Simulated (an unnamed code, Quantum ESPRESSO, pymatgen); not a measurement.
# K2CaC2O6 (Butschliite): relaxed cells against the measured structure

The experiment: a structure determination of K2CaC2O6 (Butschliite) (doi:10.1107/S0108270184007721, 1984; from the Crystallography Open Database) gives coordinates of symmetry R-3m and, in the standard setting, a = 5.3822 Å, c = 18.1560 Å; the temperature isn't stated. Of 2 other database entries left by a screen for date, conditions and known doubts (one for each paper, copies merged, outliers from papers on other subjects dropped), 2 agree within 0.3 % on the edges; their volumes differ by -0.3 to +0.2 %. The calculations give a static lattice, without the thermal and zero-point expansion that the measured cell holds, so a cell somewhat smaller than measured can be the better one. How near does each level of theory come, and at what cost?

Main program and level: unnamed code; plane-wave DFT, scalar-relativistic, without spin-orbit coupling; levels PBEsol, LDA and PBEsol-D3(BJ), program as each step says.

Most raw output is cut from this account.

**1. The starting structure**

Symmetry: R-3m, No. 166, trigonal system. Conventional cell: a = 5.382 Å, b = 5.382 Å, c = 18.156 Å, α = 90.00°, β = 90.00°, γ = 120.00°. K has 9 O at 2.82 to 2.98 Å nearest. Ca has 6 O at 2.32 Å nearest. C has 3 O at 1.28 Å nearest. Nearest to O lie 1 C at 1.28 Å and 1 Ca at 2.32 Å and 3 K at 2.82 to 2.98 Å. Farther neighbours and most contacts between anions are not listed.

Structure file:

```cif
data_structure
_symmetry_space_group_name_H-M 'R-3m:H'
_symmetry_Int_Tables_number 166
_cell_length_a 5.3822
_cell_length_b 5.3822
_cell_length_c 18.1560
_cell_angle_alpha 90.000
_cell_angle_beta 90.000
_cell_angle_gamma 120.000
_cell_volume 455.48
loop_
_atom_site_label
_atom_site_type_symbol
_atom_site_symmetry_multiplicity
_atom_site_Wyckoff_symbol
_atom_site_fract_x
_atom_site_fract_y
_atom_site_fract_z
_atom_site_occupancy
K1 K 6 c 0.00000 0.00000 0.20927 1
Ca1 Ca 3 a 0.00000 0.00000 0.00000 1
C1 C 6 c 0.33333 0.66667 0.25498 1
O1 O 18 h 0.47109 0.52891 0.25419 1
```

**2. PBEsol, the base run**

PBEsol is the base level; it sets the cell against which the other runs are read. The cutoff is 420 eV.

Contents of input.yaml:

```yaml
crystal:
  lattice:
    - [2.6911, 1.5537073094, 6.052]
    - [-2.6911, 1.5537073094, 6.052]
    - [0.0, -3.1074146188, 6.052]
  atoms:
    - { symbol: K, position: [0.20927, 0.20927, 0.20927] }
    - { symbol: K, position: [0.79073, 0.79073, 0.79073] }
    - { symbol: Ca, position: [0.0, 0.0, 0.0] }
    - { symbol: C, position: [0.58831, 0.58831, 0.58831] }
    - { symbol: C, position: [0.41169, 0.41169, 0.41169] }
    - { symbol: O, position: [0.72528, 0.312, 0.72528] }
    - { symbol: O, position: [0.72528, 0.72528, 0.312] }
    - { symbol: O, position: [0.312, 0.72528, 0.72528] }
    - { symbol: O, position: [0.27472, 0.688, 0.27472] }
    - { symbol: O, position: [0.688, 0.27472, 0.27472] }
    - { symbol: O, position: [0.27472, 0.27472, 0.688] }
kpoints:
  mp_grid: { grid: [6, 6, 6] }
scf:
  occupations: { method: fermi_dirac, width: 0.05 }
hamiltonian:
  xc: pbesol
  pseudopotentials: { kind: paw, paw: { folder: soft_1 }, xc_functional: pbe }
relax:
  f_tol: 0.01
  max_steps: 60
  cell: { stress_tol: 0.02 }
output:
  forces: true
  stress: true
```

On the command line:

```sh
dft run input.yaml --threads 4 --pin off --max-ram 8192MiB --backend cpu --events-out ev --progress --plain --runs-dir out
```

Wall time 29 s (4 threads of Arm Neoverse V1, shared host); peak memory 0.63 GiB.

The PAW files were generated with PBE; the program regenerates their frozen core and local potential for this functional.

Step by step:

| step | energy less that of the first step (eV) | largest force component (eV/Å) | pressure (GPa) | volume (Å³) |
| --- | --- | --- | --- | --- |
| 1 | 0.0000 | 0.6214 | 0.63 | 151.83 |
| 2 | 0.0101 | 0.9115 | 0.65 | 148.43 |
| 3 | -0.0232 | 0.2184 | 0.59 | 149.68 |
| 4 | -0.0256 | 0.0773 | 0.36 | 149.49 |
| 5 | -0.0255 | 0.0072 | 0.09 | 149.74 |
| 6 | -0.0253 | 0.0024 | 0.00 | 149.89 |
| 7* | -0.0213 | 0.0021 | -0.05 | 149.89 |
| 8 | -0.0215 | 0.0009 | -0.01 | 149.78 |
| 9* | -0.0213 | 0.0009 | -0.01 | 149.78 |

Relaxation steps marked * repeat the geometry before them on a plane-wave basis chosen anew for their cell, so energy and pressure can jump there. Relaxation step 2 was tried and not accepted.

Forces are held to the 12 operations that the run works with; a distortion that breaks them can't arise in this run.

| conventional cell, symmetrised | before | after | change |
| --- | --- | --- | --- |
| a (Å) | 5.382 | 5.363 | -0.3 % |
| b (Å) | 5.382 | 5.363 | -0.3 % |
| c (Å) | 18.156 | 18.036 | -0.7 % |
| volume (Å³/atom) | 13.80 | 13.62 | -1.4 % |

The atoms that moved most (Å, as changes of fractional coordinates times the final cell):

| atom | dx | dy | dz | length |
| --- | --- | --- | --- | --- |
| O11 | 0.000 | -0.012 | 0.005 | 0.013 |
| O9 | -0.011 | 0.006 | 0.005 | 0.013 |
| O10 | 0.011 | 0.006 | 0.005 | 0.013 |
| O7 | 0.000 | 0.012 | -0.005 | 0.013 |
| O8 | -0.011 | -0.006 | -0.005 | 0.013 |
| O6 | 0.011 | -0.006 | -0.005 | 0.013 |
| C5 | 0.000 | 0.000 | 0.010 | 0.010 |
| C4 | 0.000 | 0.000 | -0.010 | 0.010 |

Final coordinates:

```
K Ca C O
1.0
     2.68173    1.54830    6.01207
    -2.68173    1.54830    6.01207
     0.00000   -3.09659    6.01207
K Ca C O
2 1 2 6
Cartesian
  0.0000 0.0000 3.7757
  0.0000 0.0000 14.2605
  0.0000 0.0000 0.0000
  0.0000 0.0000 10.6004
  0.0000 0.0000 7.4358
  1.1190 -0.6461 10.5919
  0.0000 1.2921 10.5919
  -1.1190 -0.6461 10.5919
  -1.1190 0.6461 7.4443
  1.1190 0.6461 7.4443
  0.0000 -1.2921 7.4443
```

Conventional cell: a = 5.3635 Å (-0.35 %), c = 18.0362 Å (-0.66 %); volume 13.616 Å³ an atom.

PBEsol: volume error -1.4 %.

**3. LDA**

LDA binds too strongly as a rule, so it should give a small cell.

Changes to input.yaml since step 2:

```diff
@@ -22,3 +22,3 @@
 hamiltonian:
-  xc: pbesol
+  xc: lda
   pseudopotentials: { kind: paw, paw: { folder: soft_1 }, xc_functional: pbe }
```

Run time: 38 s. Hardware: 4 threads; peak memory 0.59 GiB.

Conventional cell: a = 5.2863 Å (-1.78 %), c = 17.4047 Å (-4.14 %); volume 12.764 Å³ an atom.

LDA: volume error -7.5 %, against -1.4 % for PBEsol; the edges move by 3.50 % at most.

**4. PBEsol (QE, GBRV)**

Another program, Quantum ESPRESSO, with other potentials tests how much of the PBEsol result belongs to the implementation.

Contents of pw.in:

```
&control
  calculation = 'vc-relax'
  pseudo_dir = './'
  outdir = './tmp'
  disk_io = 'none'
  tstress = .true.
  tprnfor = .true.
  forc_conv_thr = 3.89e-04
  etot_conv_thr = 1.0e-4
  nstep = 60
/
&system
  ibrav = 0
  nat = 11
  ntyp = 4
  ecutwfc = 40
  ecutrho = 240
  occupations = 'smearing'
  smearing = 'fd'
  degauss = 0.00367
/
&electrons
  conv_thr = 5.5e-08
  mixing_beta = 0.4
  electron_maxstep = 120
/
&ions
/
&cell
  press_conv_thr = 0.15
/
ATOMIC_SPECIES
  K 39.098 k_pbesol_v1.4.uspp.F.UPF
  Ca 40.078 ca_pbesol_v1.uspp.F.UPF
  C 12.011 c_pbesol_v1.2.uspp.F.UPF
  O 15.999 o_pbesol_v1.2.uspp.F.UPF
CELL_PARAMETERS angstrom
  2.69110000 1.55370731 6.05200000
  -2.69110000 1.55370731 6.05200000
  0.00000000 -3.10741462 6.05200000
ATOMIC_POSITIONS crystal
  K 0.20927000 0.20927000 0.20927000
  K 0.79073000 0.79073000 0.79073000
  Ca 0.00000000 0.00000000 0.00000000
  C 0.58831000 0.58831000 0.58831000
  C 0.41169000 0.41169000 0.41169000
  O 0.72528000 0.31200000 0.72528000
  O 0.72528000 0.72528000 0.31200000
  O 0.31200000 0.72528000 0.72528000
  O 0.27472000 0.68800000 0.27472000
  O 0.68800000 0.27472000 0.27472000
  O 0.27472000 0.27472000 0.68800000
K_POINTS automatic
  6 6 6 0 0 0
```

On the command line:

```sh
OMP_NUM_THREADS=1 mpirun -n 4 pw.x -nk 4 -in pw.in > pw.x.log
```

Conventional cell: a = 5.3567 Å (-0.47 %), c = 17.9041 Å (-1.39 %); volume 13.483 Å³ an atom.

PBEsol (QE, GBRV): volume error -2.3 %, against -1.4 % for PBEsol; the edges move by 0.73 % at most; the session doesn't test why, and the cutoff of that run wasn't checked.

**5. PBEsol-D3(BJ)**

A dispersion term is added to PBEsol, to see how much it pulls the cell in.

Changes to input.yaml since step 3:

```diff
@@ -22,4 +22,5 @@
 hamiltonian:
-  xc: lda
+  xc: pbesol
   pseudopotentials: { kind: paw, paw: { folder: soft_1 }, xc_functional: pbe }
+  dispersion: d3bj
 relax:
```

On the command line:

```sh
dft run input.yaml --threads 4 --pin off --max-ram 8192MiB --backend cpu --events-out ev --progress --plain --runs-dir out
```

Wall time 38 s (4 threads); peak memory 0.63 GiB; 2.4 min of CPU time.

Conventional cell: a = 5.3367 Å (-0.84 %), c = 17.6034 Å (-3.04 %); volume 13.157 Å³ an atom.

PBEsol-D3(BJ): volume error -4.7 %, against -1.4 % for PBEsol; the edges move by 2.40 % at most.

**6. Side by side**

| run | Δa (%) | Δc (%) | c/a | ΔV (%) | largest atom shift from the start (Å) | wall time |
| --- | --- | --- | --- | --- | --- | --- |
| PBEsol | -0.35 | -0.66 | 3.3628 | -1.4 | 0.013 | 29 s |
| LDA | -1.78 | -4.14 | 3.2924 | -7.5 | 0.040 | 38 s |
| PBEsol (QE, GBRV) | -0.47 | -1.39 | 3.3424 | -2.3 | 0.019 | – |
| PBEsol-D3(BJ) | -0.84 | -3.04 | 3.2985 | -4.7 | 0.027 | 38 s |

The measured c/a is 3.3733. Shifts are changes of fractional coordinates times the final cell. The unnamed code times are on 4 threads of Arm Neoverse V1, shared host.

**7. Outcome**

| Item | Value |
| --- | --- |
| measured volume | 13.802 Å³ an atom |
| range over the levels shown, base settings | -7.5 to -1.4 % |
| a, PBEsol | 5.3635 Å (measured 5.3822 Å) |
| c, PBEsol | 18.0362 Å (measured 18.1560 Å) |

Among the levels shown here at base settings, second runs of a level in another program or with other potentials apart, nearest the measured volume is PBEsol (-1.4 %) and furthest LDA (-7.5 %). Thermal and zero-point motion add to the measured volume, from a few tenths of a percent in stiff or open networks to a few percent in soft salts, soft metals and crystals of the lightest elements, and a static lattice lacks it, so the fair target lies somewhat below the measured value, by an amount that wasn't calculated. The other entries differ from the reference by up to 0.3 % in volume. The order among levels that lie close together is therefore not settled, and convergence was looked at for the base level at most. PBEsol adds 6.2 points of volume to LDA, and both lie below the measurement. Dispersion changes the volume by -3.3 points in PBEsol-D3(BJ). PBEsol (QE, GBRV) lands -1.0 points from the PBEsol run in the unnamed code (single edges by up to 0.7 %); the session doesn't test why, and the cutoff of that run wasn't checked. No denser mesh or higher cutoff was run at the base level, so convergence in that isn't shown. Among the unnamed-code levels shown, wall times run from 29 s (PBEsol) to 38 s (LDA); they depend on the number of relaxation steps and on a shared host as well as on the functional. The series held 2 more runs that this account leaves out, of which 1 didn't finish. A further level at base settings is among them, so «nearest», «furthest» and the ranges hold for the levels shown alone.

[Logs are printed without paths, hosts, clocks, repeated set-up lines and the standing remarks that a program may print on its own settings, such as how far it seeks lower states.]

[Hosts, paths, dates, database ids (printed as entryN), source tags and the programs' standing remarks are cut or masked in the printed files.]

[Quantum ESPRESSO's closing line is left out.]

[This study's Quantum ESPRESSO runs used version 7.5.]
